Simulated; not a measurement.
# Mo_Si in SiO2 (P3_121), charge 0, part 3 of 3

One charge state (0) of a substitutional impurity in SiO2 (P3_121), run in a cell of 72 host atoms with 1 Si taken out and 1 Mo put in.

Plane-wave PAW DFT, r2SCAN; relaxation and single points of a defect supercell.

So far: Set-up; Relaxation, r2SCAN; Relaxation.

### Step 4. Single point on the relaxed structure

Level of this step: plane-wave PAW DFT, r2SCAN; single point of a neutral defect supercell on the structure relaxed with r2SCAN; PAW set soft_1.

The relaxed structure is kept and the sampling changed to a 2×2×2 shifted mesh. This run also reports how far each state near the gap is spread.

The sampling is now a 2×2×2 shifted mesh.

q0.point/input.yaml reads:

```yaml
crystal:
  checkpoint: "../q0.relax_smeared.run"
  host: checkpoint
basis:
  ecutwfc: 500
  xc_grid: 2
hamiltonian:
  xc: r2scan
  pseudopotentials: { kind: paw, paw: { folder: soft_1 } }
kpoints:
  mp_grid: { grid: [2, 2, 2], shift: [0.5, 0.5, 0.5] }
scf:
  occupations: { method: fermi_dirac, width: 0.01 }
  max_iter: 60
output:
  forces: true
  eigenvalues: true
  charged_corrections:
    epsilon: [2.49, 2.49, 2.52]
    static_epsilon: [4.64, 4.64, 4.86]
    defect_position: [0.265514, 0.265514, 0.5]
  eigenstates: { localisation: true }
  populations: true
  band_densities: [{ bands: [v1, v1] }, { bands: [c1, c1] }]
  write_density: true
  write_potential: true
  volumetric_format: npy
  elf: true
checkpoint:
  read: "../q0.relax_smeared.run"
  write: "../q0.point.run"
  compress: false
  write_wavefunctions: false
  write_every: 100000
```

Launch:

```sh
$ dft run input.yaml --threads 4 --pin off --max-ram 15073MiB --backend cpu --events-out ev --progress --plain --runs-dir out
```

Numbers of over 12 decimals in the logs are rounded to 6 here.

Log:

```text
[...]
crystal.checkpoint: the structure is that of <dir>, a `relax` run, at its step 15: its result, under r2scan at a charge of 0 e; 72 atoms read, 0 with a starting moment; crystal.structure_sha256 for this input is
[...]
Crystal: 72 atoms, lattice volume = 908.797 Å³
Basis set: ecut = 500 eV, 23025 PW (Γ), exchange–correlation on 144×144×160 points (8 copies of the dense FFT grid, shifted against one another)
Bands: 269, of which v1, the nominal top of the filled ones, is band 197 counted from 1 (196 counted from 0)
Symmetry: 1 space group operations
[...]
k-points: 4 of 8 (time reversal used)
[...]
Stability of the state it starts from, as read at its close in the unpolarized treatment: not read negative (Ritz values of 1 − χ₀K, real part plus size of imaginary part, from 0.94 to 1.4, by its mixing steps under no symmetry)
[...]
SCF iter   5: F=-47045.018685 eV  HF=-47045.018685 eV  |F-HF|=1.96e-10  |Δ(HF+E_count)|=  4.95e-10  Δρ=1.57e-6  dr2=2.18e-8  dr2_τ=2.73e-9  ethr=2.54e-11  ⟨swp⟩=14.5  Hψ=7612  notcnv=0
SCF 1 converged in 5 iterations: F = -47045.018685 eV  dr2 = 2.18e-8
[...]
SCF converged after 5 iterations
Free energy (F): -47045.018685 eV
[...]
Internal energy: -47045.018685 eV  (E = F + TS)
E sigma→0 (E₀):  -47045.018685 eV
Fermi energy:    6.498491 eV
[...]
--- Forces (eV/Å), atoms counted from 1 ---
  atom   1  Si    -0.00197379    -0.00308741    -0.00047578
  atom   2  Si    -0.00691455    -0.00106558    -0.00030908
  [... 1 atom left out ...]
  atom   4  O      0.00393009    -0.00058656     0.00469352
  [... 3 atoms left out ...]
  atom   8  O      0.00683732     0.00186059     0.00341172
  atom   9  O     -0.00107848    -0.00249513     0.00256589
  atom  10  Mo    -0.00001934     0.00350474    -0.00202875
  [... 1 atom left out ...]
  atom  12  Si     0.00423990    -0.00409195    -0.00061217
  [... 1 atom left out ...]
  atom  14  O      0.00101437    -0.00356218    -0.00082949
  [... 1 atom left out ...]
  atom  16  O     -0.00109122     0.00277090    -0.00418164
  [... 13 atoms left out ...]
  atom  30  Si    -0.00272933    -0.00220884     0.00594182
  [... 7 atoms left out ...]
  atom  38  Si    -0.00129241    -0.00112788    -0.00173880
  [... 34 atoms left out ...]
  max |Σ_I F_I| component: 1.81e-3 eV/Å
--- Band table (eV) ---
[...]
[... further k-points left out ...]
--- Löwdin populations: 72 sites ---
  site symbol       q [e]
     0     Si      2.1981
     1     Si      2.2215
  [... 1 atom left out ...]
     3      O      6.6793
  [... 3 atoms left out ...]
     7      O      6.7905
     8      O      6.6752
     9     Mo     12.6660
  [... 1 atom left out ...]
    11     Si      2.2215
  [... 1 atom left out ...]
    13      O      6.6753
  [... 1 atom left out ...]
    15      O      6.6793
  [... 13 atoms left out ...]
    29     Si      2.2205
  [... 7 atoms left out ...]
    37     Si      2.2205
  [... 34 atoms left out ...]
  spilling = 0.013066 (of n_electrons = 394.000000)
--- Band densities, each state counted as filled ---
  window                                       electrons  max residual (eV)  cut levels
  bands: [v1, v1]                               2.000000             1.2e-9           0
  bands: [c1, c1]                               2.000000             1.8e-4           0
```

Wall time 70 s (4 threads of Intel Xeon 6975P-C (Granite Rapids), shared host); peak memory 5.6 GiB.

Under r2SCAN at a 2×2×2 shifted mesh the largest force component on this structure is 0.01 eV/Å.

States next to the filling edge at the first k-point, on the run's own zero (eigenstates.tsv). The participation number counts the atoms that a state is spread over, of 72; bands count from 0.

| spin | band | energy (eV) | occupation | participation | largest share on | share |
| --- | --- | --- | --- | --- | --- | --- |
| both | 191 | 2.093 | 2.00 | 38.6 | O59 | 0.05 |
| both | 192 | 2.127 | 2.00 | 30.5 | O25 | 0.08 |
| both | 193 | 2.150 | 2.00 | 33.9 | O68 | 0.07 |
| both | 194 | 2.171 | 2.00 | 43.9 | O51 | 0.04 |
| both | 195 | 2.208 | 2.00 | 42.8 | O63 | 0.04 |
| both | 196 | 6.087 | 2.00 | 2.0 | Mo10 | 0.69 |
| both | 197 | 6.911 | 0.00 | 2.4 | Mo10 | 0.62 |
| both | 198 | 7.863 | 0.00 | 2.4 | Mo10 | 0.63 |
| both | 199 | 7.886 | 0.00 | 2.4 | Mo10 | 0.63 |
| both | 200 | 9.360 | 0.00 | 3.7 | Mo10 | 0.50 |
| both | 201 | 9.685 | 0.00 | 65.7 | Mo10 | 0.03 |

Under r2SCAN at the first k-point of a 2×2×2 shifted mesh, the highest filled state is spread over 2 of 72 atoms, and the lowest empty one, 0.82 eV above it, is spread over 2 of 72 atoms.

Valence electrons by atom (Löwdin), nearest atoms first, with the excess over far atoms of the same element, which can also hold differences between inequivalent host sites (the log counts sites from 0):

| atom | distance from the centre (Å) | electrons | excess |
| --- | --- | --- | --- |
| Mo10 | 0.05 | 12.666 | - |
| O4 | 1.84 | 6.679 | -0.111 |
| O16 | 1.85 | 6.679 | -0.111 |
| O9 | 1.89 | 6.675 | -0.115 |
| O14 | 1.90 | 6.675 | -0.115 |
| Si2 | 3.12 | 2.221 | 0.022 |
| Si12 | 3.13 | 2.222 | 0.022 |
| Si38 | 3.18 | 2.220 | 0.021 |

Smooth density of the highest filled band in the ac plane at fractional y = 0.266, through the centre, with atoms of Si and Mo and O within 0.45 Å of it.

Ten steps, logarithmic in the rise over the least value, from '_' (0.00 Å⁻³) to '@' (0.57 Å⁻³), each cell a mean:
```
________________________________________________________
________________________________________________________
________________________________________________________
________________________________________________________
________________________________________________________
________________________________________________________
________________________________________________________
________________________________________________________
____________________......______________________________
____......__--==::--==--::..____________________________
__..::--==--**%%**####++--::____________________________
__..::==**##%%@@@@@@%%**--..____________________________
__..::==**%%%%%%%%##**==..__________________________..__
______::--==--****::....::::..____________________..____
______________::::____..----::..________________________
____......______________......__________________________
________________________________________________________
________________________________________________________
________________________________________________________
________________________________________________________
________________________________________________________
________________________________________________________
________________________________________________________
________________________________________________________
```
Columns run along a (9.8 Å), rows up along c (10.8 Å). Atoms in or near the plane, at fractional coordinates: Si at (0.27, 0.00), Si at (0.99, 0.33), Mo at (0.27, 0.50), Si at (0.00, 0.83), O at (0.43, 0.94), Si at (0.77, 0.99), Si at (0.51, 0.32), O at (0.93, 0.44), Si at (0.77, 0.50), Si at (0.50, 0.83), O at (0.93, 0.94).

Smooth density of the lowest empty band in the ac plane at fractional y = 0.266, through the centre, with atoms of Si and Mo and O within 0.45 Å of it.

Ten steps, logarithmic in the rise over the least value, from '0' (0.00 × 1e-1 Å⁻³) to '9' (8.84 × 1e-1 Å⁻³), each cell a mean:
```
0000000000000000000000000000
0000000000000000000000000000
0000000000000000000000000000
0000000000000000000000000000
0000000000000000000000000000
0000000000000000000000000000
0000000000000000000000000000
0000000000000000000000000000
0000012331000000000000000000
0000136873000000000000000000
0000038983000000000000000000
0000247874210000000000000000
0000136995100000000000000000
0000016996200000000000000000
0000003553133100000000000000
0001210110133200000000000000
0011110000122100000000000000
0000000000001000000000000000
0000000000000000000000000000
0000000000000000000000000000
0000000000000000000000000000
0000000000000000000000000000
0000000000000000000000000000
0000000000000000000000000000
```
Columns run along a (9.8 Å), rows up along c (10.8 Å). Atoms in or near the plane, at fractional coordinates: Si at (0.27, 0.00), Si at (0.99, 0.33), Mo at (0.27, 0.50), Si at (0.00, 0.83), O at (0.43, 0.94), Si at (0.77, 0.99), Si at (0.51, 0.32), O at (0.93, 0.44), Si at (0.77, 0.50), Si at (0.50, 0.83), O at (0.93, 0.94).

Valence density in the ac plane at fractional y = 0.266, through the centre, with atoms of Si and Mo and O within 0.45 Å of it. It is the smooth field of the valence electrons, not physical close to the nuclei.

Ten steps, logarithmic in the rise over the least value, from '0' (0.0 e/Å³) to '9' (6.8 e/Å³), each cell a mean:
```
3223454335788632234442357886
4335776435799743456654357997
4346876423577643568764235776
2245664211244323456642113444
3333332100122333333321001223
5542100000012455421100000124
5542100000012455421000000123
3331001110001344310011100012
1110012221000122100122211001
0000123443110000001233321000
0000247886421000001233332211
2001369998532100012322245554
3212368997543211234543357886
4323456765565433467754357997
4334554334566543578753235776
2344443212455433456532112444
3433321001223323333210001223
5542100000012345431000000124
5542100000002356542000000124
4331001110001355531001100012
1110012222100133321122210001
0000123332100011101233321000
0000123333221100001233332211
1001232223454310012322234543
```
Columns run along a (9.8 Å), rows up along c (10.8 Å). Atoms in or near the plane, at fractional coordinates: Si at (0.27, 0.00), Si at (0.99, 0.33), Mo at (0.27, 0.50), Si at (0.00, 0.83), O at (0.43, 0.94), Si at (0.77, 0.99), Si at (0.51, 0.32), O at (0.93, 0.44), Si at (0.77, 0.50), Si at (0.50, 0.83), O at (0.93, 0.94).

### Step 5. What came out

```json
{
  "charge": "0",
  "total moment": "none, the run has no spin polarisation",
  "energy over the lowest state of this charge, uncorrected": "0.69 eV",
  "energy gained in the first finished relaxation of this state as set up": "8.94 eV, from the randomly displaced start",
  "largest displacement from the ideal sites": "0.61 Å",
  "neighbours of Mo10": "O 1.86, O 1.86, O 1.87, O 1.87, Si 3.15, Si 3.15, Si 3.16, Si 3.16 Å",
  "move of Mo10 off its site": "0.05 Å",
  "highest filled state at the first k-point": "spread over 2 of 72 atoms",
  "lowest empty state at the first k-point": "0.82 eV above it, spread over 2 of 72 atoms"
}
```

What this shows: At charge 0 the cell relaxes by 8.94 eV from its start (a figure that depends in part on that start) in its first finished relaxation; after the last one (r2SCAN) atoms stand up to 0.61 Å from the ideal sites; at the first k-point the highest filled state is spread over 2 of 72 atoms and the lowest empty one lies 0.82 eV above it. Another run of this charge, with another spin or start, lies 0.69 eV lower under r2SCAN at a 2×2×2 shifted mesh, so this is not the ground state. The energy fell by 8.941 eV from the randomly displaced start; against the sites as typed, O14 ends farthest off, by 0.61 Å, once the mean shift is taken out. Fixed occupations did not converge here, and a width of 0.01 eV did. What this leaves open: r2SCAN makes the gap too small and tends to spread out bound carriers.

[Logs are printed without paths, hosts, clocks, repeated set-up lines and the standing remarks that a program may print on its own settings, such as how far it seeks lower states.]

[Hosts, paths, dates, database ids (printed as entryN), source tags and the programs' standing remarks are cut or masked in the printed files.]

[A defect's name tells the site on which it was built; relaxed atoms can leave that site.]

[For some hosts the program warned that the k-mesh of the response run may be too coarse for force constants and the static dielectric constant; such warnings are not shown here.]
